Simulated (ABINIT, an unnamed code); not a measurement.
# Do two plane-wave codes agree on CsCaBr3 (Pm-3m)?, part 2 of 2

At matched settings, how closely do two programs agree for CsCaBr3 (Pm-3m)?

ABINIT 10.8.3 and the unnamed code; LDA and many-body steps on it, plane waves. Known limits of the many-body steps: not at the basis limit; no spin-orbit coupling; coarse k mesh.

So far. Step 3 (Screening, 2×2×2 mesh, 246 bands, screening to 141.5 eV): Local fields lower ε∞ by 15 %. On a Γ-centred mesh this coarse the value itself is usually too large, while a short band sum pulls it down. Step 4 (ABINIT, norm-conserving, Godby-Needs plasmon pole): The gap on the mesh goes from 4.08 eV to 6.33 eV, a correction of +2.25 eV.

### 6. ABINIT, norm-conserving, contour deformation

This step: G0W0 on LDA, plane waves, norm-conserving pseudopotentials.

Input file run.abi:

```
acell 3*1.0 Angstrom
rprim 
  5.708665730000 0.000000000000 0.000000000000
  0.000000000000 5.708665730000 0.000000000000
  0.000000000000 0.000000000000 5.708665730000
ntypat 3
znucl 55 20 35
natom 5
typat 1 2 3 3 3
xred 
  0.000000000000 0.000000000000 0.000000000000
  0.500000000000 0.500000000000 0.500000000000
  0.500000000000 0.000000000000 0.500000000000
  0.000000000000 0.500000000000 0.500000000000
  0.500000000000 0.500000000000 0.000000000000
pp_dirpath "pseudos"
pseudos "Cs.upf, Ca.upf, Br.upf"
ecut 30
ngkpt 2 2 2
nshiftk 1
shiftk 0 0 0
kptopt 1
chksymbreak 0
istwfk *1
occopt 1
irdwfk 1
optdriver 4
nband 246
gwcalctyp 2
ecutsigx 30
symsigma 1
nkptgw 2
kptgw 
  0.5000000000 0.5000000000 0.5000000000
  0.0000000000 0.0000000000 0.0000000000
bdgw 
  18 23
  18 24
ecuteps 5.2
irdscr 1
indata_prefix "in"
outdata_prefix "out"
tmpdata_prefix "tmp"
```

Launch:

```bash
$ OMP_NUM_THREADS=1 mpirun -n 4 abinit run.abi > log
```

Numbers of over 12 decimals in the logs are rounded to 6 here.

Output:

```text
.Version 10.8.3 of ABINIT. v10.8.2 released Aug 2026.

 Symmetries : space group Pm -3 m (#221); Bravais cP (primitive cubic)
[... echo of the input left out ...]
== DATASET  1 ==================================================================
-   mpi_nproc: 4, omp_nthreads: 1 (-1 if OMP is not activated)

--- !DatasetInfo
iteration_state: {dtset: 1, }
dimensions: {natom: 5, nkpt: 4, mband: 246, nsppol: 1, nspinor: 1, nspden: 1, mpw: 9952, }
cutoff_energies: {ecut:  30.0, pawecutdg:  -1.0, }
electrons: {nelect:   4.00000000E+01, charge:   0.00000000E+00, occopt:   1.00000000E+00, tsmear:   1.00000000E-02, }

 SIGMA: Calculation of the GW corrections

 Based on a program developped by R.W. Godby, V. Olevano, G. Onida, and L. Reining.
 Incorporated in ABINIT by V. Olevano, G.-M. Rignanese, and M. Torrent.
.Using double precision arithmetic ; gwpc =  8

[... cell and pseudopotentials left out ...]
--------------------------------------------------------------------------------

 ==== K-mesh for the wavefunctions ====
 Number of points in the irreducible wedge :     4
[... list of points left out ...]
 Together with 48 symmetry operations and time-reversal symmetry
 yields     8 points in the full Brillouin Zone.

 ==== Q-mesh for screening function ====
 Number of points in the irreducible wedge :     4
[... list of points left out ...]
 Together with 48 symmetry operations and time-reversal symmetry
 yields     8 points in the full Brillouin Zone.

 vcoul_init : cutoff-mode = AUXILIARY_FUNCTION
 q-points for optical limit:   1
     1)      0.000010    0.000020    0.000030
 setmesh: FFT mesh size selected  =    54x   54x   54
          total number of points  =       157464

 Number of electrons calculated from density =   40.0000; Expected =   40.0000
[...]
number of omega for Sigma on real axis              0
 max omega for Sigma on real axis  [eV]           0.00
 zcut for avoiding poles [eV]                     0.10

 EPSILON^-1 parameters (SCR file):
 dimension of the eps^-1 matrix on file            739
 dimension of the eps^-1 matrix used               739
 number of plane-waves for wavefunctions          9795
 number of bands                                   246
 number of q-points in IBZ                           4
 number of frequencies                              24
 number of real frequencies                         16
 number of imag frequencies                          8

 matrix elements of self-energy operator (all in [eV])

 Perturbative Calculation

--- !SelfEnergy_ee
iteration_state: {dtset: 1, }
kpoint     : [   0.500,    0.500,    0.500, ]
spin       : 1
KS_gap     :    5.719
QP_gap     :    8.010
Delta_QP_KS:    2.291
data: !SigmaeeData |
     Band     E0 <VxcDFT>   SigX SigC(E0)      Z dSigC/dE  Sig(E)    E-E0       E
       18   0.587 -12.794 -16.353   2.047   0.782  -0.278 -13.977  -1.183  -0.596
       18   0.000   0.000   0.000   0.000   0.000   0.000   0.000   0.000   0.000
       19   0.587 -12.794 -16.353   2.047   0.782  -0.278 -13.977  -1.183  -0.596
[...]
--- !SelfEnergy_ee
iteration_state: {dtset: 1, }
kpoint     : [   0.000,    0.000,    0.000, ]
spin       : 1
KS_gap     :    4.332
QP_gap     :    6.540
Delta_QP_KS:    2.207
data: !SigmaeeData |
     Band     E0 <VxcDFT>   SigX SigC(E0)      Z dSigC/dE  Sig(E)    E-E0       E
[...]
24   5.101 -11.208  -5.425  -3.498   0.809  -0.236  -9.359   1.849   6.950
       24   0.000   0.000   0.000  -0.000   0.000   0.000  -0.000  -0.000  -0.000

== END DATASET(S) ==============================================================
================================================================================

 -outvars: echo values of variables after computation  --------
           etotal      0.0000000000E+00
            nband         246
             nkpt           4
          spgroup         221
 [... the other variables as echoed above ...]

 Calculation completed.
```

This step gave:

| Quantity | Value |
| --- | --- |
| G0W0 gap on the points computed | 6.28 eV |
| starting gap on the mesh | 4.079 eV |
| k of the valence top | 0.5, 0.5, 0.5 |
| k of the conduction bottom | 0, 0, 0 |
| Z at the valence top | 0.782 |
| Z at the conduction bottom | 0.838 |
| least direct G0W0 gap on the computed points | 6.539 eV |

Against G0W0 in ABINIT (2×2×2 mesh, 246 bands, screening to 141.5 eV, Godby-Needs plasmon pole), the gap moves by −0.048 eV.

### 7. The unnamed code, norm-conserving, Godby-Needs plasmon pole

This step: unnamed code; G0W0 on LDA, plane waves, norm-conserving pseudopotentials.

G0W0 replaces the xc potential by the self-energy, built once from these orbitals. Only a window of levels is corrected, while the sums run over the empty bands that the input names.

Input file input.yaml:

```yaml
crystal:
  lattice:
    - [5.70866573, 0.0, 0.0]
    - [0.0, 5.70866573, 0.0]
    - [0.0, 0.0, 5.70866573]
  atoms:
    - { symbol: Cs, position: [0.0, 0.0, 0.0] }
    - { symbol: Ca, position: [0.5, 0.5, 0.5] }
    - { symbol: Br, position: [0.5, 0.0, 0.5] }
    - { symbol: Br, position: [0.0, 0.5, 0.5] }
    - { symbol: Br, position: [0.5, 0.5, 0.0] }
kpoints:
  mp_grid: { grid: [2, 2, 2] }
hamiltonian:
  xc: lda
  pseudopotentials: { kind: nc, accuracy: standard }
scf:
  occupations: { method: fixed }
gw:
  n_empty_bands: 226
  ecut_chi: 141.5
  qp_bands: [v2, c2]
  qp_kpoints: [[0.5, 0.5, 0.5], [0.0, 0.0, 0.0]]
  screening: { model: godby_needs }
  pair_densities: pseudo
  plasmon_pole_fit_frequency: 17.2181
basis:
  ecutwfc: 816.34
```

Launch:

```bash
$ dft run input.yaml --threads 4 --pin off --max-ram 14745MiB --backend cpu --events-out ev --progress --plain --runs-dir out
```

Output:

```text
Warning: basis.ecutwfc = 816.34 eV is below the records' recommended 979.609905 eV, and the density's cutoff is lower with it unless basis.ecutrho_ratio is high enough to keep the records' density cutoff: compare with a run at a higher cutoff
Engine: dft, aarch64-unknown-linux-gnu
Pseudopotentials: kind: nc
Pseudopotential: Cs, nc, valence charge 9, recommended cutoff 653.07327 eV (normal), Cs.nc.paw (PseudoDojo's, or run here from an input of PseudoDojo's; its table is named by hamiltonian.pseudopotentials.accuracy)
Pseudopotential: Ca, nc, valence charge 10, recommended cutoff 979.609905 eV (normal), Ca.nc.paw (PseudoDojo's, or run here from an input of PseudoDojo's; its table is named by hamiltonian.pseudopotentials.accuracy)
Pseudopotential: Br, nc, valence charge 7, recommended cutoff 598.650497 eV (normal), Br.nc.paw (PseudoDojo's, or run here from an input of PseudoDojo's; its table is named by hamiltonian.pseudopotentials.accuracy)
Functional definition: SPW92
  exchange = slater_x
  correlation = pw_c
Crystal: 5 atoms, lattice volume = 186.039 Å³
Basis set: ecut = 816.34 eV, 9795 PW (Γ)
Bands: 25, of which v1, the nominal top of the filled ones, is band 20 counted from 1 (19 counted from 0)
Symmetry: 48 space group operations
Space group: Pm-3m (ITA 221), of the structure as read, at distance tolerance 5.7e-5 Å
k-points: 4 of 8
Non-local potential: Cs, projectors of the file, l = 0: 2, l = 1: 2, l = 2: 2, l = 3: 2
Non-local potential: Ca, projectors of the file, l = 0: 2, l = 1: 2, l = 2: 2
Non-local potential: Br, projectors of the file, l = 0: 2, l = 1: 2, l = 2: 2
Initial density: superposition of atomic densities (chi_scale 0.1, normalization cell, long waves kept (reshape's long-wave potential 0.00 eV rms))
Initial wavefunctions: pseudopotential atomic-orbital guess
Functional: x = slater, c = lda
SCF iter   1: F=—  HF=-2990.437315 eV  |F-HF|=—  |Δ(HF+E_count)|=         —  Δρ=3.79e-2  dr2=5.17e0  ethr=3.10e-3  ⟨swp⟩=10.0  Hψ=652  notcnv=0  defer=13
preconditioner: auto → Resta (q_TF=auto, 2.112 Å⁻¹)  ε∞=3.8  [insulator: Δε(μ)=2.165 eV  Ē_g=8.937 eV  n_scr=26 (ndim 8)  ℏωp=14.9 eV  f_vac=0.000  ε∞_Penn≈3.8]
SCF iter   2: F=—  HF=-2988.686939 eV  |F-HF|=—  |Δ(HF+E_count)|=    1.75e0  Δρ=1.17e-2  dr2=6.13e-1  ethr=3.10e-3  ⟨swp⟩=4.2  Hψ=317  notcnv=0  defer=8
SCF iter   3: F=—  HF=-2988.434724 eV  |F-HF|=—  |Δ(HF+E_count)|=   2.52e-1  Δρ=4.45e-3  dr2=6.99e-2  ethr=1.53e-3  ⟨swp⟩=4.5  Hψ=234  notcnv=0  defer=7
SCF iter   4: F=—  HF=-2988.408267 eV  |F-HF|=—  |Δ(HF+E_count)|=   2.65e-2  Δρ=1.01e-3  dr2=2.52e-3  ethr=1.75e-4  ⟨swp⟩=4.0  Hψ=207  notcnv=0  defer=12
SCF iter   5: F=—  HF=-2988.408065 eV  |F-HF|=—  |Δ(HF+E_count)|=   2.02e-4  Δρ=2.30e-4  dr2=1.76e-4  ethr=6.29e-6  ⟨swp⟩=4.2  Hψ=204  notcnv=0  defer=12
SCF iter   6: F=—  HF=-2988.408048 eV  |F-HF|=—  |Δ(HF+E_count)|=   1.68e-5  Δρ=6.57e-5  dr2=6.98e-6  ethr=4.41e-7  ⟨swp⟩=3.5  Hψ=215  notcnv=0  defer=11
SCF iter   7: F=—  HF=-2988.408048 eV  |F-HF|=—  |Δ(HF+E_count)|=   3.44e-7  Δρ=1.17e-5  dr2=3.43e-7  ethr=1.74e-8  ⟨swp⟩=2.0  Hψ=162  notcnv=0  defer=10
SCF iter   8: F=-2988.408048 eV  HF=-2988.408048 eV  |F-HF|=4.76e-9  |Δ(HF+E_count)|=   6.69e-8  Δρ=2.81e-6  dr2=1.37e-8  ethr=2.50e-10  ⟨swp⟩=20.0  Hψ=788  notcnv=0
SCF 1 converged in 8 iterations: F = -2988.408048 eV  dr2 = 1.37e-8
NSCF: frozen V_eff on 4 k-points
G₀W₀ screening: q 1/4
[... further progress lines ...]
SCF converged after 8 iterations
Free energy (F): -2988.408048 eV
Harris-Foulkes:  -2988.408048 eV  (|F-HF|=4.76e-9)
Internal energy: -2988.408048 eV  (E = F + TS)
E sigma→0 (E₀):  -2988.408048 eV
Fermi energy:    2.009170 eV
--- Per-component energies (eV) ---
  E_band       = -292.206221
  E_kinetic    = 858.644731
  E_local      = -2108.418891  (includes V_loc(G=0)·N_el)
  E_nonlocal   = 365.586820
  E_hartree    = 604.235383
  E_xc         = -808.156504
  E_vxc        = -616.487480  (∫ρ·V_xc dr)
  E_ewald      = -1900.299587
  E_smearing   = -0.000000  (= −TS)
  E_closure    = 0.000000  (closes the sum)
  Σ components = -2988.408048   (vs F -2988.408048, Δ=0.00e0)
--- Band table (eV) ---
  k-point 0: bands = [... 16 lower, 1.4302, 1.7536, 1.7536, 1.7536, 6.0760, 6.4832, 6.4832, 6.4832, ... 1 higher]
  k-point 1: bands = [... 16 lower, 1.1360, 1.2496, 1.5782, 1.5782, 6.6684, 7.5028, 7.6330, 7.6330, ... 1 higher]
  k-point 2: bands = [... 16 lower, 1.0222, 1.2058, 1.2058, 1.9928, 7.6594, 7.6594, 7.7477, 8.1716, ... 1 higher]
  k-point 3: bands = [... 16 lower, 0.5891, 2.0092, 2.0092, 2.0092, 7.7154, 7.7154, 7.7154, 7.9368, ... 1 higher]
--- G₀W₀: ω_p = 17.2181 eV, 8 q-points, 226 empty bands' worth ---
  eigenvalues of the whole cell's RPA ε∞ on this k-mesh (on a slab, of 1 + 4πα/V) = 3.1751, 3.1751, 3.1751; static W/v taken at q = 0 is 0.314948
  GN-PPA: 1177676/4056697 pairs with Re ω̃² < 0 across q-mesh
  bands read: the sum over 246 bands ends inside a degenerate multiplet in 1 slot, whose members it reads at an even weight; the widest, k=1: bands 246 to 247 (counted from 1) at 1/2 each
    ik  band        ε_KS         Σx   Σc(E_QP)       V_xc       Z   E_QP_lin       E_QP  E_QP is
     0    19      1.7536   -16.7857     2.5407   -12.8758  0.7967     0.3685     0.3844  root
     0    20      1.7536   -16.7857     2.5407   -12.8758  0.7967     0.3685     0.3844  root
     0    21      6.0760    -3.2513    -3.3765    -7.5555  0.8448     7.0097     7.0038  root
     0    22      6.4832    -5.4600    -4.0480   -11.2624  0.8210     8.2630     8.2376  root
     3    19      2.0092   -16.7036     2.5478   -12.7898  0.7955     0.6272     0.6432  root
     3    20      2.0092   -16.7036     2.5478   -12.7898  0.7955     0.6272     0.6432  root
     3    21      7.7154    -3.4982    -3.4223    -7.9374  0.8408     8.7396     8.7321  root
     3    22      7.7154    -3.4982    -3.4223    -7.9374  0.8408     8.7396     8.7321  root
```

The job ended after 24 s (4 threads; peak memory 1.7 GiB; 92 s of CPU time).

Numbers from this step:

```
G0W0 gap on the points computed : 6.361 eV
starting gap on the mesh        : 4.067 eV
Z at the valence top            : 0.7955
Z at the conduction bottom      : 0.8448
k of the valence top            : -0.5, -0.5, -0.5
k of the conduction bottom      : 0, 0, 0
gap by the linearised equation  : 6.383 eV
```

Against G0W0 in ABINIT (2×2×2 mesh, 246 bands, screening to 141.5 eV, Godby-Needs plasmon pole), the gap moves by +0.033 eV.

### 8. The unnamed code, PAW, contour deformation

This step: G0W0 on LDA, plane waves, PAW.

input.yaml, the sections that differ from step 7:

```yaml
hamiltonian:
  xc: lda
gw:
  n_empty_bands: 226
  ecut_chi: 141.5
  qp_bands: [v2, c2]
  qp_kpoints: [[0.5, 0.5, 0.5], [0.0, 0.0, 0.0]]
  screening: { model: contour_deformation }
# crystal, kpoints, scf: as in step 7
# basis: removed
```

Output:

```text
[...]
Crystal: 5 atoms, lattice volume = 186.039 Å³
Basis set: ecut = 420 eV, 3695 PW (Γ)
Bands: 25, of which v1, the nominal top of the filled ones, is band 20 counted from 1 (19 counted from 0)
Symmetry: 48 space group operations
[...]
k-points: 4 of 8
[...]
SCF iter   1: F=—  HF=-15368.861577 eV  |F-HF|=—  |Δ(HF+E_count)|=         —  Δρ=3.84e-3  dr2=1.71e-2  ethr=1.77e-3  ⟨swp⟩=6.2  Hψ=499  notcnv=0  defer=8
[...]
SCF iter   6: F=-15368.857876 eV  HF=-15368.857876 eV  |F-HF|=1.75e-10  |Δ(HF+E_count)|=   2.31e-7  Δρ=2.87e-6  dr2=3.65e-8  ethr=2.50e-10  ⟨swp⟩=14.5  Hψ=576  notcnv=0
SCF 1 converged in 6 iterations: F = -15368.857876 eV  dr2 = 3.65e-8
[...]
NSCF: frozen V_eff on 4 k-points
G₀W₀ screening: q 1/4
[... further progress lines ...]
SCF converged after 6 iterations
Free energy (F): -15368.857876 eV
[...]
Internal energy: -15368.857876 eV  (E = F + TS)
E sigma→0 (E₀):  -15368.857876 eV
Fermi energy:    1.974553 eV
[...]
--- Band table (eV) ---
  k-point 0: bands = [... 16 lower, 1.3950, 1.7209, 1.7209, 1.7209, 6.0414, 6.4501, 6.4501, 6.4501, ... 1 higher]
  k-point 1: bands = [... 16 lower, 1.1010, 1.2143, 1.5449, 1.5449, 6.6360, 7.4707, 7.6016, 7.6016, ... 1 higher]
  k-point 2: bands = [... 16 lower, 0.9869, 1.1709, 1.1709, 1.9581, 7.6279, 7.6279, 7.7167, 8.1390, ... 1 higher]
  k-point 3: bands = [... 16 lower, 0.5590, 1.9746, 1.9746, 1.9746, 7.6783, 7.6783, 7.6783, 7.9004, ... 1 higher]
--- G₀W₀: contour deformation, 5 samples at zero and on the imaginary axis and 1 off it, 8 q-points, 226 empty bands' worth ---
[...]
0    19      1.7209   -19.7962     2.4749   -16.2193  0.7844     0.6007     0.6189  root
     0    20      1.7209   -19.7962     2.4749   -16.2193  0.7844     0.6007     0.6189  root
     0    21      6.0414    -4.7850    -3.3964    -9.2627  0.8368     7.1359     7.1227  root
     0    22      6.4501    -5.9667    -4.1847   -11.9988  0.8077     8.3507     8.2975  root
     3    19      1.9746   -19.7164     2.4830   -16.1343  0.7823     0.8572     0.8755  root
     3    20      1.9746   -19.7164     2.4830   -16.1343  0.7823     0.8572     0.8755  root
     3    21      7.6783    -4.4903    -3.4539    -9.0745  0.8321     8.8242     8.8087  root
     3    22      7.6783    -4.4903    -3.4539    -9.0745  0.8321     8.8242     8.8087  root
```

The job ended after 15 s (4 threads; peak memory 0.96 GiB).

Numbers from this step:

```
G0W0 gap on the points computed : 6.247 eV
starting gap on the mesh        : 4.067 eV
Z at the valence top            : 0.7823
Z at the conduction bottom      : 0.8368
k of the valence top            : -0.5, -0.5, -0.5
k of the conduction bottom      : 0, 0, 0
gap by the linearised equation  : 6.279 eV
```

Against G0W0 in ABINIT (2×2×2 mesh, 246 bands, screening to 141.5 eV, contour deformation), the gap moves by −0.033 eV.

### 9. The unnamed code, norm-conserving, contour deformation

This step: G0W0 on LDA, plane waves, norm-conserving pseudopotentials.

Changes to input.yaml since step 8:

```diff
@@ -15,2 +15,3 @@
   xc: lda
+  pseudopotentials: { kind: nc, accuracy: standard }
 scf:
@@ -23 +24,4 @@
   screening: { model: contour_deformation }
+  pair_densities: pseudo
+basis:
+  ecutwfc: 816.34
```

Output:

```text
[...]
Crystal: 5 atoms, lattice volume = 186.039 Å³
Basis set: ecut = 816.34 eV, 9795 PW (Γ)
Bands: 25, of which v1, the nominal top of the filled ones, is band 20 counted from 1 (19 counted from 0)
Symmetry: 48 space group operations
[...]
k-points: 4 of 8
[...]
0    21      6.0760    -3.2513    -3.4011    -7.5555  0.8365     6.9881     6.9791  root
     0    22      6.4832    -5.4600    -4.0977   -11.2624  0.8076     8.2321     8.1879  root
     3    19      2.0092   -16.7036     2.5469   -12.7898  0.7811     0.6130     0.6423  root
     3    20      2.0092   -16.7036     2.5469   -12.7898  0.7811     0.6130     0.6423  root
     3    21      7.7154    -3.4982    -3.4511    -7.9374  0.8312     8.7150     8.7034  root
     3    22      7.7154    -3.4982    -3.4511    -7.9374  0.8312     8.7150     8.7034  root
[key lines of the parts left out:]
SCF converged after 8 iterations
Free energy (F): -2988.408048 eV
Fermi energy:    2.009170 eV
```

Run time: 25 s. Hardware: 4 threads; peak memory 1.7 GiB; 96 s of CPU time.

This step gave:

| Item | Value |
| --- | --- |
| G0W0 gap on the points computed | 6.337 eV |
| starting gap on the mesh | 4.067 eV |
| k of the valence top | -0.5, -0.5, -0.5 |
| k of the conduction bottom | 0, 0, 0 |
| gap by the linearised equation | 6.375 eV |

Against G0W0 in ABINIT (2×2×2 mesh, 246 bands, screening to 141.5 eV, contour deformation), the gap moves by +0.057 eV.

### 10. Side by side

Times are wall times on the hardware named with each run, good to a factor of about two.

| run | mesh | bands | screening cutoff (eV) | DFT gap (eV) | gap on the mesh (eV) | direct (eV) | ε∞ used | time |
| --- | --- | --- | --- | --- | --- | --- | --- | --- |
| ABINIT, norm-conserving, Godby-Needs plasmon pole | 2×2×2 | 246 | 141.5 | 4.079 | 6.328 | 6.582 | 3.20 | - |
| ABINIT, norm-conserving, contour deformation | 2×2×2 | 246 | 141.5 | 4.079 | 6.280 | 6.539 | 3.23 | - |
| unnamed code, norm-conserving, Godby-Needs plasmon pole | 2×2×2 | 246 | 141.5 | 4.067 | 6.361 | - | 3.18 | 24 s |
| unnamed code, PAW, contour deformation | 2×2×2 | 246 | 141.5 | 4.067 | 6.247 | - | 3.17 | 15 s |
| unnamed code, norm-conserving, contour deformation | 2×2×2 | 246 | 141.5 | 4.067 | 6.337 | - | 3.18 | 25 s |

### 11. What came out

| Quantity | Value |
| --- | --- |
| ABINIT, norm-conserving, Godby-Needs plasmon pole | 6.328 eV |
| ABINIT, norm-conserving, contour deformation | 6.280 eV |
| unnamed code, norm-conserving, Godby-Needs plasmon pole | 6.361 eV |
| unnamed code, PAW, contour deformation | 6.247 eV |
| unnamed code, norm-conserving, contour deformation | 6.337 eV |
| known limits | not at the basis limit; no spin-orbit coupling; coarse k mesh |

In words: unnamed code, norm-conserving, Godby-Needs plasmon pole lies +0.033 eV from ABINIT, norm-conserving, Godby-Needs plasmon pole; the starts differ by −0.012 eV and the shifts by +0.045 eV. The unnamed code solves the quasiparticle equation for its root while ABINIT linearises it; linearised, the unnamed code gives 6.382 eV, +0.054 eV from ABINIT. The unnamed code, PAW, contour deformation lies −0.033 eV from ABINIT, norm-conserving, contour deformation; the starts differ by −0.012 eV and the shifts by −0.021 eV. The unnamed code solves the quasiparticle equation for its root while ABINIT linearises it; linearised, the unnamed code gives 6.279 eV, −0.001 eV from ABINIT. The unnamed code, norm-conserving, contour deformation lies +0.057 eV from ABINIT, norm-conserving, contour deformation; the starts differ by −0.012 eV and the shifts by +0.069 eV. The unnamed code solves the quasiparticle equation for its root while ABINIT linearises it; linearised, the unnamed code gives 6.375 eV, +0.095 eV from ABINIT. Rows with PAW differ in potentials and in the treatment of core-valence exchange; only pairs with norm-conserving files and the same frequency model test the programs themselves. The unnamed code builds its density on the GW mesh itself and its time holds the whole chain; ABINIT read a density from a denser mesh. Bands and cutoff are finite, so the gap is not at the basis limit. The miss can reach some tenths of an eV and take either sign; the mesh is an error of its own. In the G0W0 runs levels were corrected at 2 k points alone, so a gap called «on the mesh» is the least over those, and an edge elsewhere would be missed. The 2×2×2 mesh is coarse for this cell (its supercell is 11 Å along the shortest edge). The RPA ε∞ on it, from the LDA start, is 3.18; such meshes misread the long-range screening, most where the gap is narrow. This is the ideal cubic cell; many perovskites, halides above all, are cubic only on average, and local tilts or off-centring can widen the gap. The many-body steps are scalar-relativistic: spin-orbit coupling is not in them.

[Paths, hosts, dates, memory and timing lines, banners, echoed tables and standing remarks are left out of the program output.]

[Logs are printed without paths, hosts, clocks, repeated set-up lines and the standing remarks that a program may print on its own settings, such as how far it seeks lower states.]

[Runs of the session that timed out or met a known fault of the program may be left out.]

[Hosts, paths, dates, database ids (printed as entryN), source tags and the programs' standing remarks are cut or masked in the printed files.]

[G0W0 gaps are taken among the corrected bands and points alone; a level outside them can change the order at an edge.]

[Where the unnamed code stands beside ABINIT at settings called matched, ABINIT's density can come from a denser mesh and the files from another edition; pairs whose starting gaps differed by over 0.03 eV were left out, so agreement reads better than it is.]
